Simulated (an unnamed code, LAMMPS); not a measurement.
# Settings and their price: water on Al(111) at 330 K (96 atoms)

The cell holds 96 atoms: 36 Al, 20 O and 40 H. Cell: a = 8.591 Å, b = 9.920 Å, c = 23.017 Å, α = 90.0°, β = 90.0°, γ = 90.0°. It derives from Al (Al(111), 3 layers of 3 x 4 atoms, a = 4.05 A). 20 H2O placed at random, at 0.997 g/cm³, on a fixed slab of Al(111), 3 layers of 3 x 4 atoms, a = 4.05 Å, under 10 Å of vacuum; overlaps pushed apart, then 10 ps at 400 K with 12-6 metals of Heinz, Vaia, Farmer and Naik (J. Phys. Chem. C 112, 17281 (2008)); SPC/E water (Berendsen, Grigera and Straatsma, J. Phys. Chem. 91, 6269 (1987)). Snapshot after 20 ps at 330 K and fixed volume. Regions: solid, 36 atoms (36 Al); liquid, 60 atoms (20 O and 40 H). Vacuum lies along c.

Geometry: as built.

Reference run: Kohn-Sham DFT, PBE+D4, PAW (set soft_2), plane waves (unnamed code), cutoff 420 eV, k-mesh 2×2×1, gaussian smearing of 0.05 eV.

```
r.m.s. force component                           : 0.4274 eV/Å
spacing of highest filled and lowest empty level : 0.0454 eV
SCF cycles                                       : 11
time                                             : 25 s on 8 threads of Intel Xeon Platinum 8488C (Sapphire Rapids), shared host
```

Q: Estimate how much each variant changes the results, and its time and memory.
- k-mesh 3×3×1
- cutoff 350 eV
- JTH PAW set (1380 eV)
- dispersion D3(BJ)+ATM
- basis.xc_grid = 3

Differences are against the plane-wave reference (Kohn-Sham DFT, PBE+D4, PAW (set soft_2), plane waves), whose r.m.s. force component is 0.427 eV/Å. Energies are set beside the reference only for runs with its functional, potentials and electron count. Times are for 8 threads of Intel Xeon Platinum 8488C (Sapphire Rapids), shared host. The reference's time includes grids, which some other runs skip.

| run | Δ force, r.m.s. (meV/Å) | share of r.m.s. force (%) | Δ energy (meV/atom) | cycles | time | host memory (GiB) |
| --- | --- | --- | --- | --- | --- | --- |
| reference | - | - | - | 11 | 25 s | 8.1 |
| k-mesh 3×3×1 | 12.7 | 2.98 | 5.57 | 10 | 41 s | 8.8 |
| cutoff 350 eV | 7.41 | 1.73 | 26.1 | 11 | 17 s | 6.3 |
| JTH PAW set (1380 eV) | 21.8 | 5.09 | - | 15 | 4.3 min | 13 |
| dispersion D3(BJ)+ATM | 5.66 | 1.32 | - | 11 | 28 s | 8.1 |
| basis.xc_grid = 3 | 0.005 | 0.0012 | -0.0022 | 11 | 29 s | 8.5 |

Among the changes of functional, dispersion, potentials or spin set against this reference, JTH PAW set (1380 eV) moves the forces most, by 22 meV/Å r.m.s. (5.1 %). Among numerical settings the force difference runs from 0.005 meV/Å (basis.xc_grid = 3) to 13 meV/Å (k-mesh 3×3×1). The tighter setting k-mesh 3×3×1 moves forces by 3.0 %, so the reference isn't converged in that respect. 

[Logs are printed without paths, hosts, clocks, repeated set-up lines and the standing remarks that a program may print on its own settings, such as how far it seeks lower states.]

[Hosts, paths, dates, database ids (printed as entryN), source tags and the programs' standing remarks are cut or masked in the printed files.]
